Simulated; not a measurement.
# Mg_i (6-fold void) (+1) in a 96-atom cell of MgH2 (Pbcn), part 2 of 2

Wanted: the geometry of Mg_i (6-fold void) at charge +1 in MgH2 (Pbcn), and the states that it brings. We take a cell of 96 host atoms with 1 Mg put in.

Plane-wave PAW DFT, PBEsol; relaxation and single points of a defect supercell at fixed charge in a uniform background.

So far: The structure; Relaxation, PBEsol.

## (3) Levels and charges at this geometry

Level of this step: plane-wave PAW DFT, PBEsol; single point of a charged defect supercell on the structure relaxed with PBEsol.

The relaxed structure is kept and the sampling changed to a 2×2×2 shifted mesh. This run also reports how far each state near the gap is spread, and the spin density at the nuclei.

The sampling is now a 2×2×2 shifted mesh.

File qp1_M1.point/input.yaml:

```yaml
crystal:
  checkpoint: "../qp1_M1.relax.run"
  host: checkpoint
total_charge: 1
basis:
  ecutwfc: 420
  xc_grid: 2
hamiltonian:
  xc: pbesol
kpoints:
  mp_grid: { grid: [2, 2, 2], shift: [0.5, 0.5, 0.5] }
magnetization:
  spin_polarized: true
  initial_magnetization: 1
  spin_locking: { lock_magnetization: hard }
scf:
  occupations: { method: fermi_dirac, width: 0.01 }
  max_iter: 80
output:
  forces: true
  eigenvalues: true
  charged_corrections:
    epsilon: [4.23, 4.33, 4.34]
    static_epsilon: [11.82, 11.4, 11.83]
    defect_position: [0.255245, 0.312517, 0.117959]
  eigenstates: { localisation: true }
  populations: true
  efg: {}
checkpoint:
  read: "../qp1_M1.relax.run"
  write: "../qp1_M1.point.run"
  compress: false
  write_wavefunctions: false
  write_every: 100000
```

Started as:

```console
$ dft run input.yaml --threads 4 --pin off --max-ram 7536MiB --backend cpu --events-out ev --progress --plain --runs-dir out
```

Numbers of over 12 decimals in the logs are rounded to 6 here.

What it wrote:

```text
[...]
crystal.checkpoint: the structure is that of <dir>, a `relax` run, at its step 5: its result, under pbesol at a charge of 1 e; 97 atoms read, 0 with a starting moment; crystal.structure_sha256 for this input is
[...]
Crystal: 97 atoms, lattice volume = 945.341 Å³
Basis set: ecut = 420 eV, 18469 PW (Γ), exchange–correlation on 120×150×144 points (8 copies of the dense FFT grid, shifted against one another)
Bands: 294, of which v1, the nominal top of the filled ones, is band 197 counted from 1 (196 counted from 0)
Symmetry: 1 space group operations
[...]
k-points: 4 of 8 (time reversal used)
[...]
Stability of the state it starts from, as read at its close in the collinear treatment: not read negative (Ritz values of 1 − χ₀K, real part plus size of imaginary part, from 1.1 to 1.3, by its mixing steps under no symmetry); [...]
Starting moments: Σ|m| = 1 μB on 97 of 97 sites; this step starts from the density that it was given
[...]
iter 1 solved again at ethr=1.39e-6 eV; its pass at ethr=3.10e-3 eV (dr2=5.47e-3 eV) is discarded
[...]
SCF iter   7: F=-64119.310308 eV  HF=-64119.310308 eV  |F-HF|=2.47e-10  |Δ(HF+E_count)|=   3.94e-9  Δρ=9.46e-8 (↑9.46e-8 ↓9.35e-8)  dr2=7.16e-10  dr2_m=2.16e-11  M=1.000 μB ∫|m|=1.078 μB  ethr=1.90e-12  ⟨swp⟩=2.0  Hψ=3956  notcnv=0
SCF 1 converged in 7 iterations: F = -64119.310308 eV  dr2 = 7.16e-10
[...]
SCF converged after 7 iterations
[...]
Magnetization: 1.0000 μB (197.0000 up, 196.0000 down)
Absolute magnetization: 1.0779 μB (∫|ρ↑−ρ↓|, with the PAW one-centre terms)
[...]
Per-site moments (μB) at R_I (Å): [(0.00752754, 0.773018), (0.00607485, 0.740267), (0.00115245, 0.769172), [... 94 left out ...]
Free energy (F): -64119.310308 eV
[...]
Internal energy: -64119.310282 eV  (E = F + TS)
E sigma→0 (E₀):  -64119.310295 eV
Entropy (-TS):   -0.000026 eV (-0.000 meV/atom)
Fermi energy:    6.150321 (↑ 6.214687, ↓ 4.219210) eV
[...]
--- Forces (eV/Å), atoms counted from 1 ---
  atom   1  Mg     0.01225376    -0.02709873     0.03070838
  atom   2  Mg    -0.01883321    -0.03690956    -0.01110753
  [... 2 atoms left out ...]
  atom   5  H     -0.00354820    -0.00585322     0.00206168
  atom   6  H     -0.00760748    -0.00933916    -0.01674176
  [... 1 atom left out ...]
  atom   8  H     -0.01455510    -0.01785704     0.01315408
  [... 1 atom left out ...]
  atom  10  H      0.00771992     0.00539417    -0.00875182
  atom  11  H     -0.01585200     0.00235950    -0.00083815
  [... 1 atom left out ...]
  atom  13  Mg    -0.01407749    -0.03177910    -0.04158279
  [... 5 atoms left out ...]
  atom  19  H      0.03563096    -0.01023013     0.04012250
  [... 30 atoms left out ...]
  atom  50  Mg     0.00383210    -0.02851066    -0.01407000
  [... 46 atoms left out ...]
  atom  97  Mg     0.01451666    -0.03118011     0.01049896
  max |Σ_I F_I| component: 2.42e-6 eV/Å
--- PAW observables at the nuclei: V_zz in 10²¹ V/m², potentials from the cell's mean, atoms counted from 1 ---
  [... 2 lines on atoms farther from the defect left out ...]
  atom   2  Mg V_zz =    -1.111557   η = 0.2446   by run symmetry: allowed
            electrostatic potential = -1097.163889 V   contact ρ = 7763.756762 e/Å³   contact ρ_s (e/Å³): all electrons +0.647170, valence +0.648531
  [... 4 lines on atoms farther from the defect left out ...]
  atom   5  H  V_zz =    -0.185154   η = 0.5455   by run symmetry: allowed
[...]
atom   6  H  V_zz =    -0.292801   η = 0.3592   by run symmetry: allowed
[...]
atom   8  H  V_zz =    -0.177944   η = 0.5928   by run symmetry: allowed
[...]
atom  10  H  V_zz =    -0.411192   η = 0.8499   by run symmetry: allowed
[...]
atom  11  H  V_zz =    -0.415289   η = 0.8574   by run symmetry: allowed
[...]
atom  13  Mg V_zz =    +0.656322   η = 0.3009   by run symmetry: allowed
[...]
atom  19  H  V_zz =    -0.304486   η = 0.4379   by run symmetry: allowed
[...]
atom  50  Mg V_zz =    -1.229683   η = 0.4176   by run symmetry: allowed
[...]
atom  97  Mg V_zz =    +0.424986   η = 0.8495   by run symmetry: allowed
[...]
F Makov-Payne    = n/a  (the rows are of the electrons' constant alone; dft place-levels tells what screens the charge)
[...]
--- Band table (eV; the first three rows and the last of 8) ---
[...]
[... further k-points left out ...]
--- Löwdin populations: 97 sites ---
  site symbol       q [e]    m [muB]
     0     Mg      8.6268     0.0560
     1     Mg      8.6328     0.0448
  [... 2 atoms left out ...]
     4      H      1.6435    -0.0019
     5      H      1.6528    -0.0026
  [... 1 atom left out ...]
     7      H      1.6437    -0.0019
  [... 1 atom left out ...]
     9      H      1.6533    -0.0008
    10      H      1.6529    -0.0008
  [... 1 atom left out ...]
    12     Mg      8.6268     0.0559
  [... 5 atoms left out ...]
    18      H      1.6522    -0.0027
  [... 30 atoms left out ...]
    49     Mg      8.6351     0.0451
  [... 46 atoms left out ...]
    96     Mg      8.6459     0.0050
  spilling = 0.008249 (of n_electrons = 393.000000)
```

Run time: 2.9 min. Hardware: 4 threads of Arm Neoverse V1, shared host; peak memory 5.2 GiB.

The column dr2 measures how far the density is from self-consistency, as an energy; F and HF (Harris–Foulkes) agree once it is small.

Under PBEsol at a 2×2×2 shifted mesh the largest force component on this structure is 0.05 eV/Å.

States next to the filling edge at the first k-point, on the run's own zero (eigenstates.tsv). The participation number counts the atoms that a state is spread over, of 97; bands count from 0.

```
spin  band  energy (eV)  occupation  participation  largest share on  share
down   190        2.011        1.00           50.8               H92   0.04
down   191        2.096        1.00           40.7               H84   0.06
down   192        2.122        1.00           52.9               H93   0.05
down   193        2.176        1.00           41.2               H46   0.05
down   194        2.236        1.00           50.3               H31   0.04
down   195        2.263        1.00           55.3               H90   0.04
down   196        6.165        0.00           75.8               Mg2   0.03
down   197        6.348        0.00           70.8               H10   0.04
down   198        6.573        0.00           87.9                H8   0.02
down   199        6.593        0.00           71.4              Mg50   0.04
down   200        6.812        0.00           81.7               H19   0.03
  up   191        2.086        1.00           39.9               H69   0.06
  up   192        2.110        1.00           52.2               H93   0.05
  up   193        2.167        1.00           40.6               H46   0.05
  up   194        2.225        1.00           50.7               H31   0.04
  up   195        2.253        1.00           55.4               H90   0.04
  up   196        6.065        1.00           67.5                H6   0.03
  up   197        6.299        0.00           71.0               H10   0.04
  up   198        6.489        0.00           77.7               Mg2   0.03
  up   199        6.533        0.00           75.2               H19   0.03
  up   200        6.763        0.00           78.9               H19   0.03
  up   201        6.781        0.00           87.0               H32   0.02
```

Under PBEsol at the first k-point of a 2×2×2 shifted mesh, the highest filled state is spin up, spread over 67 of 97 atoms, and the lowest empty one, 0.10 eV above it, is spin down, spread over 76 of 97 atoms.

Valence electrons by atom (Löwdin), nearest atoms first, with the excess over far atoms of the same element, which can also hold differences between inequivalent host sites (the log counts sites from 0):

```
atom  distance from the centre (Å)  electrons  excess
Mg97                          0.12      8.646   0.069
  H8                          1.84      1.644  -0.022
  H5                          1.84      1.643  -0.022
 H19                          1.84      1.652  -0.014
 H11                          1.95      1.653  -0.013
 H10                          1.96      1.653  -0.013
  H6                          2.00      1.653  -0.013
Mg50                          2.66      8.635   0.058
```

The atoms' spheres hold 0.14 of the 1 μB, none over 0.01 μB.

Isotropic hyperfine couplings from the contact spin densities (Fermi contact term with core polarisation, no dipolar part), the largest:

```
atom  isotope  distance from the centre (Å)  contact spin density (e/Å³)  A (MHz)
Mg13     25Mg                          2.81                        0.767    -31.1
 Mg1     25Mg                          2.93                        0.766    -31.1
 Mg2     25Mg                          2.74                        0.647    -26.3
Mg50     25Mg                          2.66                        0.647    -26.3
 Mg4     25Mg                          3.75                        0.304    -12.3
Mg64     25Mg                          3.59                        0.289    -11.7
  H6       1H                          2.00                      -0.0172    -11.4
Mg63     25Mg                          6.98                        0.278    -11.3
 H19       1H                          1.84                      -0.0170    -11.3
Mg15     25Mg                          5.39                        0.272    -11.0
```

From the caveats of place-levels on the PBEsol run of this state at a 2×2×2 shifted mesh, each cut to its opening words:

- charge +1 (1 μB): it parts from the run at its places by a charge that spreads by about 3.3 Å along one vector (1.6 Å or more is wide), by its potential at epsilon [4.23, 4.33, [...]

## (4) Summary of results

* charge: +1
* total moment: 1.00 μB, locked in the input
* energy gained in the first finished relaxation of this state as set up: 3.62 eV, from the start as set up
* largest displacement from the places given at the start: 0.46 Å
* neighbours of Mg97: H 1.89, H 1.89, H 1.90, H 1.90, H 1.92, H 1.93 Å
* highest filled state at the first k-point: spin up, spread over 67 of 97 atoms
* lowest empty state at the first k-point: 0.10 eV above it, spin down, spread over 76 of 97 atoms

What this shows: At charge +1 the cell relaxes by 3.62 eV from its start (a figure that depends in part on that start) in its first finished relaxation; after the last one (PBEsol) atoms stand up to 0.46 Å from the places given at the start; at the first k-point the highest filled state is spread over 67 of 97 atoms and the lowest empty one lies 0.10 eV above it. place-levels (PBEsol) holds charge +1 at 1 μB, and puts (+2/+1) at 3.15 eV (no change of the lowest state) and (+1/0) at 2.65 eV (no change of the lowest state) above the valence top, with a gap of 3.40 eV. The energy fell by 3.623 eV from the randomly displaced start; against the sites as typed, Mg50 ends farthest off, by 0.46 Å, once the mean shift is taken out. Against a neutral run at the same places, place-levels reads the difference in charge as wide (3.28 Å where it is widest against the cell, wide from 1.55 Å); the carrier so read can be that of either run. Under PBEsol the spin or a carrier reads as spread out; as far as it is, those hyperfine couplings shrink as the cell grows and aren't those of a centre alone. What this leaves open: the images are only 9.0 Å apart; PBEsol makes the gap too small and tends to spread out bound carriers.

[Logs are printed without paths, hosts, clocks, repeated set-up lines and the standing remarks that a program may print on its own settings, such as how far it seeks lower states.]

[Hosts, paths, dates, database ids (printed as entryN), source tags and the programs' standing remarks are cut or masked in the printed files.]

[A defect's name tells the site on which it was built; relaxed atoms can leave that site.]

[For some hosts the program warned that the k-mesh of the response run may be too coarse for force constants and the static dielectric constant; such warnings are not shown here.]
